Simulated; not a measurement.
# Zr_Y (+1) in a 36-atom cell of YOF (R-3m), part 3 of 3

How does the lattice of YOF (R-3m) respond to Zr_Y at charge +1, and which states lie at the filling edge? The model is a cell of 36 host atoms with 1 Y taken out and 1 Zr put in.

Plane-wave PAW DFT, PBEsol and LDA; relaxation and single points of a defect supercell at fixed charge in a uniform background.

So far. Step 3 (Single point): Under PBEsol at one point at (¼, ¼, ¼), the highest filled state is spread over 11 of 36 atoms, and the lowest empty one, 4.94 eV above it, is spread over 5 of 36 atoms.

## 5. A variation

Level of this step: plane-wave DFT, PBEsol; single point of a charged defect supercell on the structure relaxed with PBEsol, settings changed.

The same structure is run with another model, to see what that does to the forces and levels; the change is named below.

File qp1.try1/input.yaml:

```yaml
crystal:
  lattice:
    - [-3.7741852, 6.53708052, 0.0]
    - [-11.32255559, 0.0, 0.0]
    - [-1.8870926, 1.08951342, 6.27299346]
  atoms:
    - { symbol: "Y", position: [0.13037491, 0.08650567, 0.22591133] }
    - { symbol: "Y", position: [0.37170757, 0.24707542, 0.77684369] }
    - { symbol: O, position: [0.18502871, 0.12653577, 0.86810991] }
    - { symbol: O, position: [0.31166258, 0.20674022, 0.13612109] }
    - { symbol: F, position: [0.43503676, 0.29165617, 0.3897041] }
    - { symbol: F, position: [0.06628567, 0.04183834, 0.61153991] }
    - { symbol: "Y", position: [0.13346862, 0.41513178, 0.22730396] }
    - { symbol: "Y", position: [0.37114775, 0.58094074, 0.76873833] }
    - { symbol: O, position: [0.1874493, 0.4622029, 0.87058799] }
    - { symbol: O, position: [0.33471369, 0.53172093, 0.13923927] }
    - { symbol: F, position: [0.43812708, 0.62082414, 0.38812835] }
    - { symbol: F, position: [0.0644569, 0.37760239, 0.61249541] }
    - { symbol: "Y", position: [0.13077615, 0.75371091, 0.22369845] }
    - { symbol: "Y", position: [0.37130335, 0.91301533, 0.77795373] }
    - { symbol: O, position: [0.19154205, 0.78859558, 0.86598443] }
    - { symbol: O, position: [0.31138593, 0.8739434, 0.13626228] }
    - { symbol: F, position: [0.43566783, 0.95647613, 0.39078136] }
    - { symbol: F, position: [0.06426259, 0.71008135, 0.60466035] }
    - { symbol: "Y", position: [0.62822041, 0.08611536, 0.2271662] }
    - { symbol: "Y", position: [0.8729303, 0.2460103, 0.77028613] }
    - { symbol: O, position: [0.69080105, 0.12758589, 0.86880975] }
    - { symbol: O, position: [0.79860666, 0.22281979, 0.14116186] }
    - { symbol: F, position: [0.93457436, 0.291192, 0.3906413] }
    - { symbol: F, position: [0.56455485, 0.04306008, 0.61509982] }
    - { symbol: Zr, position: [0.63284202, 0.42187493, 0.20243217] }
    - { symbol: "Y", position: [0.87321432, 0.58106814, 0.7723563] }
    - { symbol: O, position: [0.68780498, 0.4580679, 0.870541] }
    - { symbol: O, position: [0.80047566, 0.53076086, 0.13832911] }
    - { symbol: F, position: [0.94154977, 0.6193009, 0.37733513] }
    - { symbol: F, position: [0.56781416, 0.37821252, 0.59732805] }
    - { symbol: "Y", position: [0.62809699, 0.75334349, 0.22495204] }
    - { symbol: "Y", position: [0.870511, 0.9137447, 0.77885799] }
    - { symbol: O, position: [0.69263684, 0.78881846, 0.86821588] }
    - { symbol: O, position: [0.81103182, 0.87418854, 0.13651583] }
    - { symbol: F, position: [0.93309146, 0.96151014, 0.38472724] }
    - { symbol: F, position: [0.57144604, 0.70639587, 0.60840458] }
  host:
    repeats: [2, 3, 1]
    atoms:
      - { symbol: "Y", position: [0.25873487, 0.25873487, 0.22379538] }
      - { symbol: "Y", position: [0.74126513, 0.74126513, 0.77620462] }
      - { symbol: O, position: [0.378469, 0.378469, 0.86459301] }
      - { symbol: O, position: [0.621531, 0.621531, 0.13540699] }
      - { symbol: F, position: [0.86985517, 0.86985517, 0.3904345] }
      - { symbol: F, position: [0.13014483, 0.13014483, 0.6095655] }
total_charge: 1
basis:
  ecutwfc: 420
  xc_grid: 3
hamiltonian:
  xc: pbesol
  dispersion: d3bj
  pseudopotentials: { kind: paw, source: jth }
kpoints:
  mp_grid: { grid: [1, 1, 1], shift: [0.25, 0.25, 0.25] }
scf:
  occupations: { method: fixed }
  max_iter: 100
output:
  forces: true
  eigenvalues: true
  charged_corrections:
    epsilon: [3.57, 3.57, 3.31]
    static_epsilon: [13.25, 13.25, 12.58]
    defect_position: [0.629214, 0.419476, 0.224714]
```

Started as:

```console
$ dft run input.yaml --threads 2 --pin off --max-ram 3768MiB --backend cpu --events-out ev --progress --plain --runs-dir out
```

Log:

```text
Error: inconsistent input (hamiltonian.pseudopotentials.source, hamiltonian.xc, hamiltonian.pseudopotentials.xc_functional): this build's library has no table of `source: jth` for `kind: paw` and the PBEsol files: it has one for `kind: paw` and the PBE files, [...]
```

Run time: 0.01 s. Hardware: 2 threads of Arm Neoverse V2, shared host; peak memory 0.08 GiB.

The program refused the input before any cycle.

The program's message: “Error: inconsistent input (hamiltonian.pseudopotentials.source, hamiltonian.xc, hamiltonian.pseudopotentials.xc_functional): this build's library has no table of `source: jth` for `kind: paw` and the …”

What was changed: basis.xc_grid = 3 (was 2), hamiltonian.dispersion = "d3bj" and hamiltonian.pseudopotentials = {"kind": "paw", "source": "jth"}.

## 6. One more run at this charge

A result that moves with a numerical setting isn't converged in it, so settings are changed against the first run's last step.

qp1.try2/input.yaml, as its differences from qp1.try1/input.yaml of step 5:

```diff
@@ -54,7 +54,5 @@
   ecutwfc: 420
-  xc_grid: 3
+  xc_grid: 2
 hamiltonian:
   xc: pbesol
-  dispersion: d3bj
-  pseudopotentials: { kind: paw, source: jth }
 kpoints:
@@ -63,2 +61,4 @@
   occupations: { method: fixed }
+  initial_density: { chi_scale: 0.0 }
+  mixing: { preconditioner: ldos }
   max_iter: 100
```

Log:

```text
Error: inconsistent input (scf.mixing.preconditioner, scf.occupations.method): ldos needs the smeared local DOS at the Fermi level to build its model. [...]
```

Run time: 0.01 s. Hardware: 2 threads; peak memory 0.08 GiB.

The input was rejected at the start.

The program's message: “Error: inconsistent input (scf.mixing.preconditioner, scf.occupations.method): ldos needs the smeared local DOS at the Fermi level to build its model. [...]”

What was changed: scf.initial_density.chi_scale = 0.0 and scf.mixing.preconditioner = "ldos".

From the caveats of place-levels on the PBEsol run of this state at one point at (¼, ¼, ¼), each cut to its opening words:

- charge +1: how wide its charge is, is not read beside other atoms or cores, and a band state would take no correction
- charge +1: its displacements don't fall off away from the defect: farther atoms stand 0.041 Å off the host's places

## 7. Summary of results

- charge: +1
- total moment: none, the run has no spin polarisation
- energy gained in the first finished relaxation of this state as set up: 1.22 eV, from the randomly displaced start
- largest displacement from the ideal sites (PBEsol): 0.17 Å
- neighbours of Zr25 (PBEsol): O 2.05, O 2.06, O 2.06, O 2.08, F 2.45, F 2.46, F 2.48, F 2.48 Å
- correction by place-levels, image charge and alignment (PBEsol): 0.15 eV
- move of Zr25 off its site: 0.13 Å
- highest filled state at the first k-point: spread over 11 of 36 atoms
- lowest empty state at the first k-point: 4.94 eV above it, spread over 5 of 36 atoms

**Reading.** At charge +1 the cell relaxes by 1.22 eV from its start (a figure that depends in part on that start) in its first finished relaxation; after the last one (PBEsol) atoms stand up to 0.17 Å from the ideal sites; at the first k-point the highest filled state is spread over 11 of 36 atoms and the lowest empty one lies 4.94 eV above it. place-levels (PBEsol) holds charge +1 at 0 μB, and puts (+1/0) at 4.52 eV above the valence top, with a gap of 4.95 eV. The energy fell by 1.217 eV from the randomly displaced start; against the sites as typed, O22 ends farthest off, by 0.17 Å, once the mean shift is taken out. Limits: one k-point off the zone centre stands for the whole zone; the images are only 6.6 Å apart; PBEsol makes the gap too small and tends to spread out bound carriers.

[Logs are printed without paths, hosts, clocks, repeated set-up lines and the standing remarks that a program may print on its own settings, such as how far it seeks lower states.]

[Hosts, paths, dates, database ids (printed as entryN), source tags and the programs' standing remarks are cut or masked in the printed files.]

[A defect's name tells the site on which it was built; relaxed atoms can leave that site.]

[For some hosts the program warned that the k-mesh of the response run may be too coarse for force constants and the static dielectric constant; such warnings are not shown here.]
